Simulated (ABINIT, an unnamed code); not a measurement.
# Quasiparticle gap of K2LiAlH6 (Fm-3m) in ABINIT, part 3 of 3

How does a plane-wave GW calculation on K2LiAlH6 (Fm-3m) run from the first input to the gap?

ABINIT 10.8.3.22 (patched build); LDA and many-body steps on it, plane waves. Known limits of the many-body steps: not at the basis limit; coarse k mesh.

So far. Step 4 (Empty states on the mesh, 2×2×2 mesh, 78 bands): On this mesh the gap is 2.154 eV. Step 5 (Screening, 2×2×2 mesh, 72 bands, screening to 98 eV): Local fields lower ε∞ by 12 %. On a Γ-centred mesh this coarse the value itself is usually too large, while a short band sum pulls it down.

## Step 6: Self-energy, 2×2×2 mesh, 72 bands, screening to 98 eV

The self-energy is evaluated for the states that the input lists, and the levels follow from it, in one-shot runs by the linearised quasiparticle equation.

This step: G0W0 on LDA, plane waves, norm-conserving pseudopotentials.

Input file run.abi:

```
acell 3*1.0 Angstrom
rprim 
  -0.000000000000 3.880349530400 3.880349530400
  3.880349530400 0.000000000000 3.880349530400
  3.880349530400 3.880349530400 0.000000000000
ntypat 4
znucl 19 3 13 1
natom 10
typat 1 1 2 3 4 4 4 4 4 4
xred 
  0.750000000000 0.750000000000 0.750000000000
  0.250000000000 0.250000000000 0.250000000000
  0.500000000000 0.500000000000 0.500000000000
  0.000000000000 -0.000000000000 -0.000000000000
  0.772107360000 0.227892640000 0.227892640000
  0.772107360000 0.227892640000 0.772107360000
  0.227892640000 0.772107360000 0.772107360000
  0.227892640000 0.772107360000 0.227892640000
  0.227892640000 0.227892640000 0.772107360000
  0.772107360000 0.772107360000 0.227892640000
pp_dirpath "pseudos"
pseudos "K.upf, Li.upf, Al.upf, H.upf"
ecut 33
ngkpt 2 2 2
nshiftk 1
shiftk 0 0 0
kptopt 1
chksymbreak 0
istwfk *1
occopt 1
irdwfk 1
optdriver 4
nband 72
gwcalctyp 0
ecutsigx 33
symsigma 1
nkptgw 2
kptgw 
  0.5000000000 0.5000000000 0.0000000000
  0.0000000000 0.0000000000 0.0000000000
bdgw 
  14 18
  14 19
ecuteps 3.6
irdscr 1
ppmodel 1
indata_prefix "in"
outdata_prefix "out"
tmpdata_prefix "tmp"
```

Launch:

```console
> abinit run.abi > log
```

Numbers of over 12 decimals in the logs are rounded to 6 here.

Log:

```text
.Version 10.8.3.22 of ABINIT. v10.8.2 released Aug 2026.

 Symmetries : space group Fm -3 m (#225); Bravais cF (face-center cubic)
[... echo of the input left out ...]
== DATASET  1 ==================================================================
-   mpi_nproc: 1, omp_nthreads: -1 (-1 if OMP is not activated)

--- !DatasetInfo
iteration_state: {dtset: 1, }
dimensions: {natom: 10, nkpt: 3, mband: 72, nsppol: 1, nspinor: 1, nspden: 1, mpw: 7144, }
cutoff_energies: {ecut:  33.0, pawecutdg:  -1.0, }
electrons: {nelect:   3.00000000E+01, charge:   0.00000000E+00, occopt:   1.00000000E+00, tsmear:   1.00000000E-02, }

 SIGMA: Calculation of the GW corrections

 Based on a program developped by R.W. Godby, V. Olevano, G. Onida, and L. Reining.
 Incorporated in ABINIT by V. Olevano, G.-M. Rignanese, and M. Torrent.
.Using double precision arithmetic ; gwpc =  8

[... cell and pseudopotentials left out ...]
--------------------------------------------------------------------------------

 ==== K-mesh for the wavefunctions ====
 Number of points in the irreducible wedge :     3
[... list of points left out ...]
 Together with 48 symmetry operations and time-reversal symmetry
 yields     8 points in the full Brillouin Zone.

 ==== Q-mesh for screening function ====
 Number of points in the irreducible wedge :     3
[... list of points left out ...]
 Together with 48 symmetry operations and time-reversal symmetry
 yields     8 points in the full Brillouin Zone.

 vcoul_init : cutoff-mode = AUXILIARY_FUNCTION
 q-points for optical limit:   1
     1)      0.000010    0.000020    0.000030
 setmesh: FFT mesh size selected  =    54x   54x   54
          total number of points  =       157464

 Number of electrons calculated from density =   30.0000; Expected =   30.0000
 average of density, n =  0.038044
 r_s =    1.8445
 omega_plasma =   18.8147 [eV]

 === KS Band Gaps ===
  >>>> For spin  1
   Minimum direct gap =   2.7262 [eV], located at k-point      :   0.0000  0.0000  0.0000
   Fundamental gap    =   2.1545 [eV], Top of valence bands at :   0.5000  0.5000  0.0000
                                       Bottom of conduction at :   0.0000  0.0000  0.0000
 SIGMA fundamental parameters:
 PLASMON POLE MODEL  1
 number of plane-waves for SigmaX                 7119
 number of plane-waves for SigmaC and W            259
 number of plane-waves for wavefunctions          7119
 number of bands                                    72
 number of independent spin polarizations            1
 number of spinorial components                      1
 number of k-points in IBZ                           3
 number of q-points in IBZ                           3
 number of symmetry operations                      48
 number of k-points in BZ                            8
 number of q-points in BZ                            8
 number of frequencies for dSigma/dE                 9
 frequency step for dSigma/dE [eV]                0.25
 number of omega for Sigma on real axis              0
 max omega for Sigma on real axis  [eV]           0.00
 zcut for avoiding poles [eV]                     0.10

 EPSILON^-1 parameters (SCR file):
 dimension of the eps^-1 matrix on file            259
 dimension of the eps^-1 matrix used               259
 number of plane-waves for wavefunctions          7119
 number of bands                                    72
 number of q-points in IBZ                           3
 number of frequencies                               2
 number of real frequencies                          1
 number of imag frequencies                          1

 matrix elements of self-energy operator (all in [eV])

 Perturbative Calculation

--- !SelfEnergy_ee
iteration_state: {dtset: 1, }
kpoint     : [   0.500,    0.500,    0.000, ]
spin       : 1
KS_gap     :    3.368
QP_gap     :    5.568
Delta_QP_KS:    2.199
data: !SigmaeeData |
     Band     E0 <VxcDFT>   SigX SigC(E0)      Z dSigC/dE  Sig(E)    E-E0       E
       14  -0.020 -10.407 -13.655   2.261   0.795  -0.258 -11.191  -0.784  -0.804
       15   2.200 -11.328 -14.264   2.122   0.801  -0.248 -11.980  -0.652   1.548
       16   5.569  -8.666  -3.769  -3.048   0.837  -0.195  -7.119   1.547   7.116
       17   6.928  -8.995  -3.828  -3.144   0.829  -0.207  -7.319   1.677   8.605
       18   6.928  -8.995  -3.828  -3.144   0.829  -0.207  -7.319   1.677   8.605

--- !SelfEnergy_ee
iteration_state: {dtset: 1, }
kpoint     : [   0.000,    0.000,    0.000, ]
spin       : 1
KS_gap     :    2.726
QP_gap     :    4.608
Delta_QP_KS:    1.882
data: !SigmaeeData |
     Band     E0 <VxcDFT>   SigX SigC(E0)      Z dSigC/dE  Sig(E)    E-E0       E
       14   1.629 -10.927 -13.778   2.092   0.801  -0.248 -11.535  -0.608   1.020
       15   1.629 -10.927 -13.778   2.092   0.801  -0.248 -11.535  -0.608   1.020
       16   4.355  -8.665  -4.226  -2.901   0.828  -0.208  -7.392   1.273   5.628
       17   7.342  -8.598  -3.679  -3.182   0.826  -0.210  -7.163   1.435   8.777
       18   7.342  -8.598  -3.679  -3.182   0.826  -0.210  -7.163   1.435   8.777
       19   7.342  -8.598  -3.679  -3.182   0.826  -0.210  -7.163   1.435   8.777

== END DATASET(S) ==============================================================
================================================================================

 -outvars: echo values of variables after computation  --------
           etotal      0.0000000000E+00
            nband          72
             nkpt           3
          spgroup         225
 [... the other variables as echoed above ...]

 Calculation completed.
```

This step gave:

```
G0W0 gap on the points computed              : 4.08 eV
starting gap on the mesh                     : 2.154 eV
k of the valence top                         : 0.5, 0.5, 0
k of the conduction bottom                   : 0, 0, 0
Z at the valence top                         : 0.801
Z at the conduction bottom                   : 0.828
least direct G0W0 gap on the computed points : 4.608 eV
```

The gap on the mesh goes from 2.15 eV to 4.08 eV, a correction of +1.93 eV.

Limits: finite bands, cutoff and mesh; coarse k mesh. v1 is the top filled band, c1 the lowest empty one. The levels before and after the correction (eV, zero at the valence-band top of each column):

```tsv
	conduction bottom	valence top
Kohn-Sham	2.15	0.00
G0W0	4.08	0.00
```

```tsv
	level	energy (eV)
Kohn-Sham	(0.5 0.5 0) v2	-2.221
Kohn-Sham	(0.5 0.5 0) v1	0.000
Kohn-Sham	(0.5 0.5 0) c1	3.368
Kohn-Sham	(0.5 0.5 0) c2-c3	4.727
Kohn-Sham	Γ v2-v1	-0.572
Kohn-Sham	Γ c1	2.154
Kohn-Sham	Γ c2-c4	5.141
G0W0	(0.5 0.5 0) v2	-2.352
G0W0	(0.5 0.5 0) v1	0.000
G0W0	(0.5 0.5 0) c1	5.568
G0W0	(0.5 0.5 0) c2-c3	7.057
G0W0	Γ v2-v1	-0.528
G0W0	Γ c1	4.080
G0W0	Γ c2-c4	7.229
```

## Step 8: Results

* LDA gap: 2.15 eV, indirect
* G0W0 gap on the mesh: 4.08 eV
* GW settings: 2×2×2 mesh, 72 bands, screening to 98 eV, Godby-Needs plasmon pole
* known limits: not at the basis limit; coarse k mesh

In words: G0W0 moves the gap on the mesh from 2.15 eV to 4.08 eV (+1.93 eV), with Z of 0.80 and 0.83 at the edges. Local fields lower the RPA ε∞ on this mesh from 4.82 to 4.23; a Γ-centred mesh this coarse tends to raise both, most where the direct gap is narrow, while a short band sum lowers them. Only 2 of the mesh's irreducible points were corrected, so a valley elsewhere could overtake. Bands and cutoff are finite, so the gap is not at the basis limit. The miss can reach some tenths of an eV and take either sign; the mesh is an error of its own. In the G0W0 run levels were corrected at 2 k points alone, so a gap called «on the mesh» is the least over those, and an edge elsewhere would be missed. The 2×2×2 mesh is coarse for this cell, which bears on the long-range parts of exchange and screening.

[Paths, hosts, dates, memory and timing lines, banners, echoed tables and standing remarks are left out of the program output.]

[Logs are printed without paths, hosts, clocks, repeated set-up lines and the standing remarks that a program may print on its own settings, such as how far it seeks lower states.]

[Runs of the session that timed out or met a known fault of the program may be left out.]

[Hosts, paths, dates, database ids (printed as entryN), source tags and the programs' standing remarks are cut or masked in the printed files.]

[G0W0 gaps are taken among the corrected bands and points alone; a level outside them can change the order at an edge.]

[Where the unnamed code stands beside ABINIT at settings called matched, ABINIT's density can come from a denser mesh and the files from another edition; pairs whose starting gaps differed by over 0.03 eV were left out, so agreement reads better than it is.]
